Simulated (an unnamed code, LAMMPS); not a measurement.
## Relaxing amorphous Ge at 4.90 g/cm^3 (72 atoms)

Wanted: the relaxed structure of amorphous Ge at 4.90 g/cm^3 (72 atoms) and its electronic structure.

Program: the unnamed code. Level of theory: Kohn-Sham DFT, PBE, PAW (set soft_2), plane waves. Results are calculated unless marked as measured.

This is a report of a sequence of runs, with most program output left out.

In doubt: the hybrid run may have settled on a false gap or state (step 7), so the values of those runs are not to be relied on; a hybrid run on one k-point (step 7), which bears on gaps, levels and energies.

### Step 1. Starting point

The cell holds 72 atoms: 72 Ge. Cell: a = 12.103 Å, b = 12.103 Å, c = 12.103 Å, α = 90.0°, β = 90.0°, γ = 90.0°. 72 atoms (72 Ge) placed at random at 4.9 g/cm³, melted at 3500 K for 10 ps at fixed volume with the Tersoff potential (Tersoff, Phys. Rev. B 39, 5566 (1989)). Quenched from 3500 K to 300 K at 20 K/ps and fixed volume, annealed at 800 K for 20 ps, held 5 ps, then minimised at fixed cell. The density is one point of a scan and needn't be that of the real material.

What the set-up can't give: The quench rate of 20 K/ps far exceeds what a furnace or splat quench reaches, so expect more defects and frozen-in strain than in a real sample. The starting topology of bonds comes from the classical model. Only the Γ point is sampled, in a cell whose shortest periodic width is 12 Å.

### Step 2. Making the structure

A classical potential makes the cell.

This step: classical MD, Tersoff potential (Tersoff, Phys. Rev. B 39, 5566 (1989)) (LAMMPS 22 Jul 2025 - Update 4).

Contents of in.lmp:

```
# melt-quench of Ge72
units metal
atom_style atomic
boundary p p p
region box block 0 12.1030 0 12.1030 0 12.1030
create_box 1 box
mass 1 72.6300   # Ge
create_atoms 1 random 72 29131 NULL overlap 2.09 maxtry 2000
pair_style tersoff
pair_coeff * * SiCGe.tersoff Ge
neigh_modify delay 0 every 1 check yes
thermo_style custom step time temp pe press density
thermo_modify norm yes
timestep 0.001
thermo 100
min_style cg
minimize 1e-4 1e-4 200 2000
reset_timestep 0
velocity all create 3500 29132 mom yes dist gaussian
fix lim all nve/limit 0.05
fix lan all langevin 3500 3500 0.1 29133 zero yes
thermo 500
run 1000 post no
unfix lim
unfix lan
thermo 1666
fix md all nvt temp 3500 3500 0.1
run 10000 post no
unfix md
thermo 16000
fix md all nvt temp 3500 300 0.1
run 160000 post no
unfix md
thermo 2500
# [... 11 lines left out ...]
thermo 2500
fix md all nvt temp 300 300 0.1
run 5000 post no
unfix md
thermo 100
min_style cg
minimize 0 1e-3 2000 20000
write_dump all custom glass.dump id type xs ys zs modify sort id
```

Launch:

```console
$ lmp -in in.lmp -log none -nocite
```

### Step 3. Single point at the start

A single point comes first, to see the forces before anything moves.

Contents of input.yaml:

```yaml
crystal:
  lattice:
    - [12.103, 0.0, 0.0]
    - [0.0, 12.103, 0.0]
    - [0.0, 0.0, 12.103]
  atoms:
    - { symbol: Ge, position: [0.46571, 0.2865, 0.85376] }
    - { symbol: Ge, position: [0.55011, 0.26839, 0.04532] }
    - { symbol: Ge, position: [0.78998, 0.46165, 0.22035] }
    - { symbol: Ge, position: [0.42337, 0.60151, 0.37605] }
    - { symbol: Ge, position: [0.97561, 0.971, 0.96108] }
    - { symbol: Ge, position: [0.20621, 0.8656, 0.27407] }
    - { symbol: Ge, position: [0.34139, 0.92251, 0.96666] }
    - { symbol: Ge, position: [0.18846, 0.60789, 0.47771] }
[... 60 atom lines left out ...]
    - { symbol: Ge, position: [0.31777, 0.44212, 0.4932] }
    - { symbol: Ge, position: [0.91225, 0.69569, 0.55246] }
    - { symbol: Ge, position: [0.66977, 0.24302, 0.6845] }
    - { symbol: Ge, position: [0.84492, 0.62018, 0.85952] }
kpoints:
  mp_grid: { grid: [1, 1, 1] }
hamiltonian:
  xc: pbe
scf:
  occupations: { method: fermi_dirac, width: 0.025 }
output:
  forces: true
```

Launch:

```console
$ dft run input.yaml --threads 4 --pin off --max-ram 8192MiB --backend cpu --events-out ev --progress --plain --runs-dir out
```

Run time: 10 s. Hardware: 4 threads of AMD EPYC 9R45 (Zen 5), shared host; peak memory 2.7 GiB.

Numbers from this run:

| Property | Result |
| --- | --- |
| free energy | -309221.9369 eV |
| free energy per atom | -4294.7491 eV/atom |
| SCF cycles | 8 |
| r.m.s. force component | 0.2356 eV/Å |
| longest force | 0.8576 eV/Å |
| Fermi energy | 7.322 eV |

The r.m.s. force component of 0.24 eV/Å sets the starting point.

Neighbours are counted within 2.98 Å (Ge-Ge).

Length of the force by element and coordination:

```
element  coordination  atoms  mean length of the force (eV/Å)  spread  least   most
     Ge           all     72                            0.378   0.154  0.125  0.858
     Ge             3      1                            0.347       0  0.347  0.347
     Ge             4     63                            0.372   0.155  0.125  0.858
     Ge             5      7                            0.439   0.157  0.156  0.723
     Ge             6      1                            0.315       0  0.315  0.315
```

### Step 4. Relaxation

With the cell held, the atoms are moved downhill towards a nearby minimum.

Edit input.yaml of step 3 so:

```diff
@@ -15 +15,4 @@
   forces: true
+relax:
+  f_tol: 0.04
+  max_steps: 250
```

Elapsed: 2 min, on 4 threads; peak memory 2.8 GiB.

Relaxation path:

| step | energy less that of the first step (eV) | largest force component (eV/Å) |
| --- | --- | --- |
| 1 | 0.0000 | 0.7353 |
| 2 | -1.1599 | 0.3493 |
| 3 | -1.5783 | 0.2629 |
| 4 | -1.7274 | 0.1106 |
| 5 | -1.7852 | 0.1429 |
| 6 | -1.8076 | 0.0642 |
| 7 | -1.8200 | 0.0646 |
| 8 | -1.8340 | 0.0672 |
| 9 | -1.8443 | 0.0594 |
| 10 | -1.8535 | 0.0408 |
| 11 | -1.8601 | 0.0310 |
| 12 | -1.8667 | 0.0418 |
| 13 | -1.8763 | 0.0767 |
| 14 | -1.8855 | 0.0456 |
| 15 | -1.8927 | 0.0362 |

The atoms that moved most (Å):

```
atom      dx      dy      dz  length
Ge37  -0.811  -0.371   0.590   1.069
Ge30   0.292   0.022  -0.542   0.616
Ge51   0.331  -0.165   0.378   0.529
 Ge7   0.107   0.402  -0.252   0.486
Ge44  -0.173   0.092  -0.443   0.485
 Ge6   0.398  -0.141  -0.192   0.464
Ge67  -0.401  -0.082   0.096   0.421
Ge42   0.004  -0.308   0.199   0.367
```

The relaxation changed the energy by -26.3 meV/atom, and atoms moved by 0.26 Å r.m.s., 1.1 Å at most.

### Step 5. Local order after relaxation

Bonds before and after, by the cutoffs listed below:

```csv
pair,bonds before,bonds after,mean before (Å),mean after (Å),spread before (Å),spread after (Å)
Ge-Ge,148,149,2.534,2.557,0.086,0.095
```

Density 4.90 g/cm³, 24.62 Å³ an atom.

Pair distribution function in bins of 0.2 Å:

```
r (Å)  total
 2.30   0.05
 2.50   4.81
 2.70   1.19
 2.90   0.16
 3.10   0.11
 3.30   0.10
 3.50   0.49
 3.70   0.93
 3.90   1.82
 4.10   1.88
 4.30   1.54
 4.50   1.21
 4.70   0.78
 4.90   0.84
 5.10   0.83
 5.30   0.59
 5.50   0.90
 5.70   0.87
 5.90   1.06
```

Bonds by pair of elements; cutoffs follow the first minimum of g(r), held within bounds set by covalent radii, and pairs that aren't listed don't count as bonded:

| pair A-B | cutoff (Å) | bonds | mean length (Å) | spread (Å) | shortest (Å) | B about A | A about B |
| --- | --- | --- | --- | --- | --- | --- | --- |
| Ge-Ge | 3.02 | 149 | 2.56 | 0.095 | 2.4 | 4.14 | 4.14 |

How many atoms have how many bonded neighbours:

```csv
element,mean,4,5,6
Ge,4.14,63,8,1
```

Bond angles, per cent of each kind in bins of 5°:

```
angle (°)  Ge-Ge-Ge
    50–55       0.6
    55–60       1.1
    60–65       1.1
    65–70       0.6
    70–75       0.4
    75–80       1.1
    80–85       1.7
    85–90       5.1
    90–95       5.3
   95–100       8.7
  100–105      16.9
  105–110      16.5
  110–115      12.9
  115–120       9.9
  120–125       7.2
  125–130       4.0
  130–135       1.9
  135–140       1.3
  140–145       1.9
  145–150       0.8
  150–155       0.2
  155–160       0.2
  160–165       0.2
  165–170       0.4
```

Bond angles (no mean is given where the spread exceeds 20°):

| angle | count | mean (°) | spread (°) |
| --- | --- | --- | --- |
| Ge-Ge-Ge | 473 | 107 | 16.7 |

Bond length by coordination (bonds to H left out):

```
element  coordination  atoms  mean bond length (Å)
     Ge             4     63                  2.54
     Ge             5      8                  2.63
     Ge             6      1                  2.68
```

Rings of the network by King's shortest-path rule, up to 12 atoms, one path for each pair of neighbours; H, halogens, alkali and alkaline-earth atoms are left out, and the last column divides by all other atoms, bonded or not:

```
ring size (atoms)  rings  per network atom
                3      5             0.069
                4      9             0.125
                5     34             0.472
                6     62             0.861
                7     34             0.472
                8      8             0.111
```

The first peak of g(r) lies near 2.5 Å. With the cutoffs above, 88 % of Ge atoms have 4 bonded neighbours. The Ge-Ge-Ge angle averages 107° with a spread of 17°. Bonds at Ge atoms with 4 neighbours average 2.54 Å, against 2.63 Å at those with 5. Rings of 6 atoms are the most common (41 % of those counted); sizes run from 3 to 8.

### Step 6. Single point at the relaxed geometry

One more single point at the end of the walk gives the fuller output and checks the residual forces.

Contents of input.yaml:

```yaml
crystal:
  lattice:
    - [12.103, 0.0, 0.0]
    - [0.0, 12.103, 0.0]
    - [0.0, 0.0, 12.103]
  atoms:
    - { symbol: Ge, position: [0.46214, 0.28031, 0.86345] }
    - { symbol: Ge, position: [0.55329, 0.25373, 0.05321] }
    - { symbol: Ge, position: [0.78411, 0.46278, 0.21662] }
    - { symbol: Ge, position: [0.42467, 0.59252, 0.37064] }
    - { symbol: Ge, position: [0.96189, 0.96864, 0.95325] }
    - { symbol: Ge, position: [0.23908, 0.85396, 0.25819] }
    - { symbol: Ge, position: [0.3502, 0.95571, 0.94584] }
    - { symbol: Ge, position: [0.18763, 0.61804, 0.49368] }
[... 60 atom lines left out ...]
    - { symbol: Ge, position: [0.29888, 0.43911, 0.49325] }
    - { symbol: Ge, position: [0.92, 0.69405, 0.55609] }
    - { symbol: Ge, position: [0.66063, 0.24045, 0.68505] }
    - { symbol: Ge, position: [0.83941, 0.62195, 0.85362] }
kpoints:
  mp_grid: { grid: [1, 1, 1] }
hamiltonian:
  xc: pbe
scf:
  occupations: { method: fermi_dirac, width: 0.025 }
output:
  forces: true
  stress: true
  populations: true
  dos:
    method: { smearing: { sigma: 0.08 } }
    de: 0.05
    projected: { site_lists: { Ge: [Ge] } }
  eigenvalues: true
  write_density: true
  write_potential: true
  volumetric_format: npy
```

It took 16 s on 4 threads; peak memory 2.9 GiB.

The run gave:

- free energy: -309223.8296 eV
- free energy per atom: -4294.7754 eV/atom
- SCF cycles: 10
- pressure: 0.0327 GPa
- r.m.s. force component: 0.01043 eV/Å
- longest force: 0.0395 eV/Å
- Fermi energy: 7.3 eV
- gap (highest filled to lowest empty level): 0.2071 eV
- spilling of the projection: 0.001656

The mean of these charges, 0.023 e, is only the charge that the projection spills.

Löwdin charges by element and coordination (they lack the spilled electrons, 0.023 e an atom on average):

| element | coordination | atoms | mean charge (e) | spread | least | most |
| --- | --- | --- | --- | --- | --- | --- |
| Ge | all | 72 | 0.0232 | 0.0255 | -0.0273 | 0.107 |
| Ge | 4 | 63 | 0.023 | 0.0236 | -0.0173 | 0.107 |
| Ge | 5 | 8 | 0.0293 | 0.0359 | -0.0273 | 0.096 |
| Ge | 6 | 1 | -0.0118 | 0 | -0.0118 | -0.0118 |

States in the cell by windows of 1 eV, zero at the Fermi level; the larger projections on atomic orbitals stand beside the total:

| from (eV) | to (eV) | total | Ge p | Ge s |
| --- | --- | --- | --- | --- |
| -18 | -13 | 0.0 | 0.0 | 0.0 |
| -13 | -12 | 2.0 | 0.1 | 1.9 |
| -12 | -11 | 12.0 | 2.9 | 9.1 |
| -11 | -10 | 24.7 | 6.8 | 17.8 |
| -10 | -9 | 17.3 | 4.9 | 12.3 |
| -9 | -8 | 24.4 | 7.6 | 16.7 |
| -8 | -7 | 19.7 | 7.1 | 12.6 |
| -7 | -6 | 19.5 | 8.4 | 11.0 |
| -6 | -5 | 15.1 | 7.4 | 7.6 |
| -5 | -4 | 11.2 | 6.7 | 4.4 |
| -4 | -3 | 29.4 | 26.9 | 2.3 |
| -3 | -2 | 41.0 | 37.6 | 3.1 |
| -2 | -1 | 48.4 | 45.2 | 2.8 |
| -1 | 0 | 23.3 | 21.0 | 2.0 |
| 0 | 1 | 21.2 | 15.4 | 5.1 |
| 1 | 2 | 32.6 | 23.3 | 7.6 |
| 2 | 3 | 41.1 | 30.2 | 7.4 |
| 3 | 4 | 42.0 | 31.9 | 5.0 |
| 4 | 5 | 45.2 | 33.1 | 4.0 |

Between -25 and -18 eV lie 720 more states.

The levels nearest the highest filled one (over half full), pooled over k-points and spins:

| level less the highest filled one (eV) | occupation |
| --- | --- |
| -0.502 | 2 |
| -0.464 | 2 |
| -0.333 | 2 |
| -0.274 | 2 |
| -0.0854 | 2.00 |
| 0 | 1.97 |
| 0.207 | 0.031 |
| 0.301 | 0.001 |
| 0.411 | 0 |
| 0.579 | 0 |
| 0.698 | 0 |
| 0.810 | 0 |

Electrostatic potential energy in the ac plane at fractional y = 0.070, with atoms of Ge within 0.2 Å of it. With pseudopotentials it is smooth inside the atoms' cores, unlike the true potential.

Ten even steps from '0' (-28 eV) to '9' (11 eV), each cell a mean:
```
9999999999999999999986567999988888
9999999999999999999998899999999988
9999999999999887789888899999999999
9999999999998621248888899999987678
8999999999998300016899999999851014
7999999999998510037999999999730002
8999999999999865679999999999851014
8999999999999887789999999999987678
8788999999998742368999999999999998
7678889999998510148999999999999998
8777778899998631368999999999999998
9988778899878877789999999999999999
9999888998655789999999888899999999
9999999998645789999997522479999999
9999999998877899999985100048998899
9999999876789999999986100158864357
8999997311268999999998644688620014
8999985100048999999999988998610004
9999997310268999999888999999853247
9999999766788889999988999999988889
9999999999998889999988778998766789
9999999999999999999863114787312489
9999999999999999999840001686311479
9999999999999999999851002788645789
```
Columns run along a (12.1 Å; values clipped at the 3rd and 97th percentile), rows up along c (12.1 Å). Atoms in or near the plane, at fractional coordinates: Ge at (0.66, 0.05), Ge at (0.26, 0.26), Ge at (0.91, 0.28), Ge at (0.45, 0.80), Ge at (0.70, 0.37), Ge at (0.92, 0.76).

Valence density in the ac plane at fractional y = 0.070, with atoms of Ge within 0.2 Å of it. It is the smooth field of the valence electrons, not physical close to the nuclei.

Ten steps, logarithmic in the rise over the least value, from '0' (0 e/Å³) to '9' (29 e/Å³), each cell a mean:
```
0000000000000000000011221000011111
0000000000000000000011110000000010
0000000000000111111111000000000110
0000000000001135421110000000011111
1000000000001269841100000000124652
1000000000001247631000000001137983
1000000000000112210000000000124642
1100000000000111110000000000001111
1111000000000123211000000000000001
1111110000001246421000000000000001
1111111000001234311000000000000000
0011111000111111100000000000000000
0000110001122110000000111000000000
0000000001122100000001244210000000
0000000001111000000001599521000000
0000000111110000000001488521112221
1000001356311000000001122211137852
1000002599521000000001110001148852
0000001366321100000000000000123321
0000000111111110000011000000011110
0000000000011100000011111001111100
0000000000000000000113542111243210
0000000000000000000126994211344210
0000000000000000000024773111122211
```
Columns run along a (12.1 Å), rows up along c (12.1 Å). Atoms in or near the plane, at fractional coordinates: Ge at (0.66, 0.05), Ge at (0.26, 0.26), Ge at (0.91, 0.28), Ge at (0.45, 0.80), Ge at (0.70, 0.37), Ge at (0.92, 0.76).

Löwdin charges run from -0.03 to +0.11 e, about a mean that is the spilled charge alone. Within 0.4 eV of the Fermi level the largest share is Ge p (80 % of the projected weight).

Local excerpt of 16 atoms (numbers count through the whole input) about Ge12, which has 5 bonded neighbours where the commonest count for Ge is 4; x, y, z are measured from there.

| atom | x | y | z | distance (Å) | bonds | Löwdin charge (e) |
| --- | --- | --- | --- | --- | --- | --- |
| Ge12 | 0.00 | 0.00 | 0.00 | 0.00 | 5 | 0.02 |
| Ge56 | -2.05 | 1.03 | -1.04 | 2.51 | 4 | -0.01 |
| Ge29 | 1.14 | 1.20 | 1.91 | 2.53 | 4 | 0.03 |
| Ge1 | -1.33 | -1.86 | 1.25 | 2.60 | 4 | 0.08 |
| Ge51 | 1.48 | 0.17 | -2.14 | 2.61 | 5 | 0.10 |
| Ge71 | 1.07 | -2.34 | -0.91 | 2.73 | 4 | 0.06 |
| Ge65 | -3.35 | -0.45 | 0.53 | 3.42 | 4 | 0.02 |
| Ge11 | -1.49 | 3.47 | -0.57 | 3.82 | 4 | -0.01 |
| Ge25 | 1.78 | -0.66 | 3.40 | 3.89 | 4 | 0.03 |
| Ge72 | 3.24 | 2.27 | 1.13 | 4.12 | 4 | -0.01 |
| Ge17 | 3.54 | -2.17 | 0.00 | 4.15 | 4 | 0.01 |
| Ge2 | -0.22 | -2.18 | 3.54 | 4.17 | 4 | 0.00 |
| Ge42 | 0.47 | 1.96 | -3.65 | 4.17 | 4 | 0.02 |
| Ge15 | 0.92 | -2.03 | -3.63 | 4.26 | 5 | 0.00 |
| Ge48 | 0.49 | 3.79 | -2.00 | 4.31 | 4 | 0.03 |
| Ge47 | -0.21 | 2.80 | 3.34 | 4.37 | 4 | 0.04 |

The column of bonds counts only the pairs Ge-Ge within 3.02 Å; other neighbours, such as metal atoms beside each other in a compound, aren't counted, and periodic images can show an atom twice.

### Step 7. Functional HSE06

HSE06 mixes in a quarter of exact exchange at short range, which counters self-interaction, at a higher cost.

This step: Kohn-Sham DFT, HSE06, PAW (set soft_2), plane waves (unnamed code).

Edit input.yaml of step 6 so:

```diff
@@ -10,3 +10,3 @@
 hamiltonian:
-  xc: pbe
+  xc: hse06
 scf:
@@ -22,4 +22 @@
   eigenvalues: true
-  write_density: true
-  write_potential: true
-  volumetric_format: npy
```

The job ended after 5.8 min (4 threads; peak memory 6 GiB; 22 min of CPU time).

The program notes that the band table was not solved further than the SCF left it, the gap may close elsewhere in the zone, it cut back its work space to fit the memory limit, the gap was narrow in the semilocal warm-up, the exchange threshold is loose for the stress and the SCF threshold is loose for the stress. Further notices: product built on unsolved table.

Geometry and reference: those of the single point at the relaxed geometry.

Forces differ from those of the single point at the relaxed geometry by 77 meV/Å r.m.s.; the pressure by -2.4 GPa and the gap by +0.25 eV. It took 5.8 min and 41 cycles; the reference's time can't be set against it, since the two runs asked for unlike analyses.

The run gave:

```yaml
free_energy: -309282.5227 eV
free_energy_per_atom: -4295.5906 eV/atom
scf_cycles: 41
pressure: -2.32 GPa
r_m_s_force_component: 0.07676 eV/Å
longest_force: 0.2329 eV/Å
fermi_energy: 7.271 eV
spacing_of_highest_filled_and_lowest_empty_level: 0.4536 eV
spilling_of_the_projection: 0.001738
```

[end of part 1 of 2]

[Logs are printed without paths, hosts, clocks, repeated set-up lines and the standing remarks that a program may print on its own settings, such as how far it seeks lower states.]

[Hosts, paths, dates, database ids (printed as entryN), source tags and the programs' standing remarks are cut or masked in the printed files.]
